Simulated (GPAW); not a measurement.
# TaN: what the settings do to the optical spectrum

Aim: to see which settings the spectrum of TaN depends on, and what each costs.

Calculated with GPAW 26.7.0; DFT, PBE, plane-wave PAW (GPAW data sets), scalar-relativistic, RPA, optical limit.

This is a report of a sequence of runs, with most program output left out.

## (1) Starting point

The structure is hexagonal, space group P6_3/mmc (No. 194). Conventional cell: a = 3.048 Å, b = 3.048 Å, c = 4.918 Å, α = 90.00°, β = 90.00°, γ = 120.00°. Ta has 6 N at 2.15 Å nearest. Nearest to N lie 6 Ta at 2.15 Å. Farther neighbours and most contacts between anions are not listed.

## (2) Ground state

The self-consistent density comes first; it also tells whether there is a gap, which decides the occupations and the need for a Drude term.

This step: DFT, PBE, plane-wave PAW (GPAW data sets), scalar-relativistic, ground state (GPAW 26.7.0).

File gs.py:

```python
from ase import Atoms
from ase.dft.bandgap import bandgap
from gpaw import GPAW, PW, FermiDirac

atoms = Atoms(['Ta', 'Ta', 'N', 'N'],
              cell=[[3.047999999980, 0.000000000000, 0.000000000000],
                    [-1.523999999990, 2.639645430718, 0.000000000000],
                    [0.000000000000, 0.000000000000, 4.918000000000]],
              scaled_positions=[[0.000000000000, 0.000000000000, 0.500000000000],
                                [0.000000000000, 0.000000000000, 0.000000000000],
                                [0.666666666667, 0.333333333333, 0.750000000000],
                                [0.333333333333, 0.666666666667, 0.250000000000]],
              pbc=[True, True, True])
atoms.calc = GPAW(mode=PW(500), xc='PBE', kpts={'size': (8, 8, 5), 'gamma': True},
                  occupations=FermiDirac(0.05), maxiter=150, txt='gs.txt')
print('energy (eV)', atoms.get_potential_energy())
print('Fermi level (eV)', atoms.calc.get_fermi_level())
print('valence electrons', atoms.calc.get_number_of_electrons())
print('gap (eV)', bandgap(atoms.calc, output=None)[0])
print('direct gap (eV)', bandgap(atoms.calc, direct=True, output=None)[0])
atoms.calc.write('gs.gpw')
```

Launch:

```bash
$ OMP_NUM_THREADS=1 python gs.py
```

The job ended after 14 s (1 thread of Intel Xeon Platinum 8375C at 2.90GHz (Ice Lake), shared host; peak memory 0.16 GiB).

Numbers from this step:

| Property | Result |
| --- | --- |
| energy | -36.42 eV |
| Fermi energy | 16.40 eV |
| electrons | 36 |

There are states at the Fermi level within the smearing, so the occupations stay smeared and the carriers get a Drude term.

## (3) Bands for the response

The response needs many more empty bands than the density does.

This step: DFT, PBE, plane-wave PAW (GPAW data sets), scalar-relativistic, bands at fixed density (GPAW 26.7.0).

File nscf.py:

```python
from ase.dft.bandgap import bandgap
from gpaw import GPAW, FermiDirac

calc = GPAW('gs.gpw').fixed_density(kpts={'size': (12, 12, 12), 'gamma': True}, nbands=45, convergence={'bands': 39},
                                    occupations=FermiDirac(0.05), txt='nscf.txt')
print('gap (eV)', bandgap(calc, output=None)[0])
print('direct gap (eV)', bandgap(calc, direct=True, output=None)[0])
print('top band over the Fermi level (eV)', min(calc.get_eigenvalues(kpt=k)[38] for k in range(len(calc.get_ibz_k_points()))) - calc.get_fermi_level())
calc.write('full.gpw', mode='all')
```

Launch:

```bash
$ OMP_NUM_THREADS=1 python nscf.py
```

Run time: 2 min. Hardware: 1 thread; peak memory 0.35 GiB.

## (4) Dielectric function, RPA

Local fields let the induced charge screen the field inside the cell, which as a rule lowers ε, most along directions where the density is uneven.

This step: DFT, PBE, plane-wave PAW (GPAW data sets), scalar-relativistic, RPA, optical limit (GPAW 26.7.0).

File df.py:

```python
from gpaw.response.df import DielectricFunction

df = DielectricFunction('full.gpw', frequencies={'type': 'nonlinear', 'domega0': 0.03, 'omega2': 8},
                        ecut=30,
                        eta=0.2,
                        nbands=39,
                        rate=0.03,
                        txt='df.txt')
for direction in ['x', 'z']:
    df.get_dielectric_function(xc='RPA', direction=direction, filename=f'df_{direction}.csv')
```

Launch:

```bash
$ OMP_NUM_THREADS=1 python df.py
```

Elapsed: 27 s, on 1 thread; peak memory 0.25 GiB.

Sum at mesh points, not converged in k. Table of Im ε by photon energy; read off at these points:

```tsv
photon energy (eV)	E ∥ x	E ∥ z
1.0	46.6	41.6
2.0	14.3	20.2
3.0	8.48	13.4
4.0	5.52	9.47
5.0	5.33	6.45
6.0	5.05	6.02
7.0	4.91	5.28
8.0	5.06	6.58
9.0	7.44	6.99
9.5	9.03	7.56
10.0	7.68	7.75
11.0	6.70	5.77
12.0	5.20	3.81
13.0	3.03	2.79
14.0	2.06	1.95
15.0	1.35	1.36
16.0	1.12	1.63
17.0	1.52	1.78
18.0	1.44	1.94
19.0	1.33	1.18
```

The Im ε (E ∥ x) has a distinct peak at 9.55 eV. 

## (5) Tetrahedron sum

Tetrahedron integration interpolates energies linearly between mesh points.

Edit df.py of step 4 so:

```diff
@@ -6,5 +6,6 @@
                         nbands=39,
+                        integrationmode='tetrahedron integration',
                         rate=0.03,
                         txt='df.txt')
-for direction in ['x', 'z']:
+for direction in ['x']:
     df.get_dielectric_function(xc='RPA', direction=direction, filename=f'df_{direction}.csv')
```

Launch:

```bash
$ OMP_NUM_THREADS=1 python df.py
```

Elapsed: 38 s, on 1 thread; peak memory 0.26 GiB.

The tetrahedron sum gives smoother curves; where it departs from the point sum, at least one of the two isn't converged on this mesh.

The runs together. Im ε against photon energy; read off at these points:

```tsv
photon energy (eV)	base run	tetrahedron sum
0.5	52.8	68.5
1.0	46.6	62.4
1.5	23.1	31.4
2.0	14.3	16.3
2.5	11.2	11.3
3.0	8.48	8.06
3.5	6.80	6.56
4.0	5.52	5.70
4.5	5.27	5.42
5.0	5.33	5.38
5.5	4.79	5.09
6.0	5.05	4.97
6.5	4.76	5.00
7.0	4.91	4.97
7.5	4.94	4.86
8.0	5.06	5.44
8.5	6.77	6.63
9.0	7.44	7.42
9.5	9.03	9.01
10.0	7.68	7.72
10.5	7.80	7.38
11.0	6.70	6.42
11.5	5.84	5.72
12.0	5.20	5.09
12.5	3.89	4.09
13.0	3.03	3.13
13.5	2.54	2.56
14.0	2.06	2.06
14.5	1.58	1.62
15.0	1.35	1.33
15.5	1.25	1.21
16.0	1.12	1.11
16.5	1.19	1.17
17.0	1.52	1.41
17.5	1.63	1.65
18.0	1.44	1.47
18.5	1.33	1.31
19.0	1.33	1.25
19.5	1.26	1.22
```

## (6) Local-field cutoff, 130 eV

The size of the dielectric matrix is changed.

File df.py:

```python
from gpaw.response.df import DielectricFunction

df = DielectricFunction('full.gpw', frequencies={'type': 'nonlinear', 'domega0': 0.03, 'omega2': 8},
                        ecut=130,
                        eta=0.2,
                        nbands=39,
                        rate=0.03,
                        txt='df.txt')
for direction in ['z']:
    df.get_dielectric_function(xc='RPA', direction=direction, filename=f'df_{direction}.csv')
```

Launch:

```bash
$ OMP_NUM_THREADS=1 python df.py
```

The job ended after 33 s (1 thread; peak memory 0.69 GiB).

The runs together. Table of Im ε by photon energy; read off at these points:

```tsv
photon energy (eV)	base run	local-field cutoff, 130 eV
0.5	91.5	91.4
1.0	41.6	41.5
1.5	32.1	32.0
2.0	20.2	20.2
2.5	15.3	15.2
3.0	13.4	13.4
3.5	9.07	9.04
4.0	9.47	9.41
4.5	9.09	9.03
5.0	6.45	6.39
5.5	5.80	5.69
6.0	6.02	5.88
6.5	6.17	6.02
7.0	5.28	5.11
7.5	5.49	5.26
8.0	6.58	6.21
8.5	6.84	6.35
9.0	6.99	6.41
9.5	7.56	6.99
10.0	7.75	7.10
10.5	7.17	6.82
11.0	5.77	5.87
11.5	5.12	5.34
12.0	3.81	4.07
12.5	3.11	3.37
13.0	2.79	2.93
13.5	2.68	2.83
14.0	1.95	2.08
14.5	1.56	1.67
15.0	1.36	1.42
15.5	1.48	1.49
16.0	1.63	1.57
16.5	1.62	1.55
17.0	1.78	1.68
17.5	1.99	1.88
18.0	1.94	1.84
18.5	1.55	1.47
19.0	1.18	1.11
19.5	1.07	1.00
```

The Im ε (base run) has a distinct peak at 10.0 eV. 

## (7) Broadening, 0.02 eV

Only the lines' width or shape changes, not the transitions.

File df.py:

```python
from gpaw.response.df import DielectricFunction

df = DielectricFunction('full.gpw', frequencies={'type': 'nonlinear', 'domega0': 0.03, 'omega2': 8},
                        ecut=30,
                        eta=0.02,
                        nbands=39,
                        rate=0.03,
                        txt='df.txt')
for direction in ['x']:
    df.get_dielectric_function(xc='RPA', direction=direction, filename=f'df_{direction}.csv')
```

Launch:

```bash
$ OMP_NUM_THREADS=1 python df.py
```

Elapsed: 26 s, on 1 thread; peak memory 0.25 GiB.

The Im ε has structure finer than the step of the table below, so its rows give means over 0.5 eV, whole bins alone (the curve runs from 0.305 to 19.9 eV). Peaks (eV: height): broadening, 0.02 eV 0.52: 83.3, 0.65: 74.6, 0.78: 109, 0.91: 91.0, 1.18: 47.3.

The runs together. The Im ε by photon energy; means over each step:

```tsv
photon energy (eV)	base run	broadening, 0.02 eV
1.0	45.5	61.0
1.5	23.7	22.4
2.0	14.6	14.1
2.5	11.1	10.4
3.0	8.39	8.34
3.5	6.67	6.29
4.0	5.51	4.99
4.5	5.19	5.04
5.0	5.27	5.46
5.5	4.85	4.65
6.0	5.01	5.18
6.5	4.84	4.67
7.0	4.93	4.85
7.5	4.90	4.77
8.0	5.22	4.75
8.5	6.70	7.32
9.0	7.45	7.38
9.5	8.80	10.3
10.0	7.81	7.50
10.5	7.66	8.34
11.0	6.75	6.96
11.5	5.85	5.89
12.0	5.11	5.44
12.5	3.92	3.84
13.0	3.06	2.84
13.5	2.54	2.46
14.0	2.05	1.97
14.5	1.59	1.40
15.0	1.35	1.20
15.5	1.24	1.17
16.0	1.14	0.981
16.5	1.21	1.05
17.0	1.50	1.56
17.5	1.60	1.71
18.0	1.45	1.41
18.5	1.34	1.30
19.0	1.31	1.34
19.5	1.27	1.20
```

## (8) Results

What this shows: The carriers' damping of 0.03 eV is typed, not computed; it shapes the response at the lowest energies. Spin-orbit coupling is left out although heavy atoms are present. In this version of GPAW the matrix elements of the optical limit are incomplete, which can lower ε − 1 by up to a tenth where first-row anions or d states rule, and shift it by more in d metals. GPAW's carrier term has the form −ωp²/(ω + i·rate)², which damps like twice the rate and fails at low energy, so the curves leave the lowest energies out. In the base run the sum runs over mesh points 0.20 Å⁻¹ apart with no interpolation, so peaks are partly noise of the mesh, and the Drude plasma energy, a sum over the Fermi surface, isn't converged.

[Machine, clock and banner lines and Python warnings are left out of the logs.]

[Logs are printed without paths, hosts, clocks, repeated set-up lines and the standing remarks that a program may print on its own settings, such as how far it seeks lower states.]

[Hosts, paths, dates, database ids (printed as entryN), source tags and the programs' standing remarks are cut or masked in the printed files.]
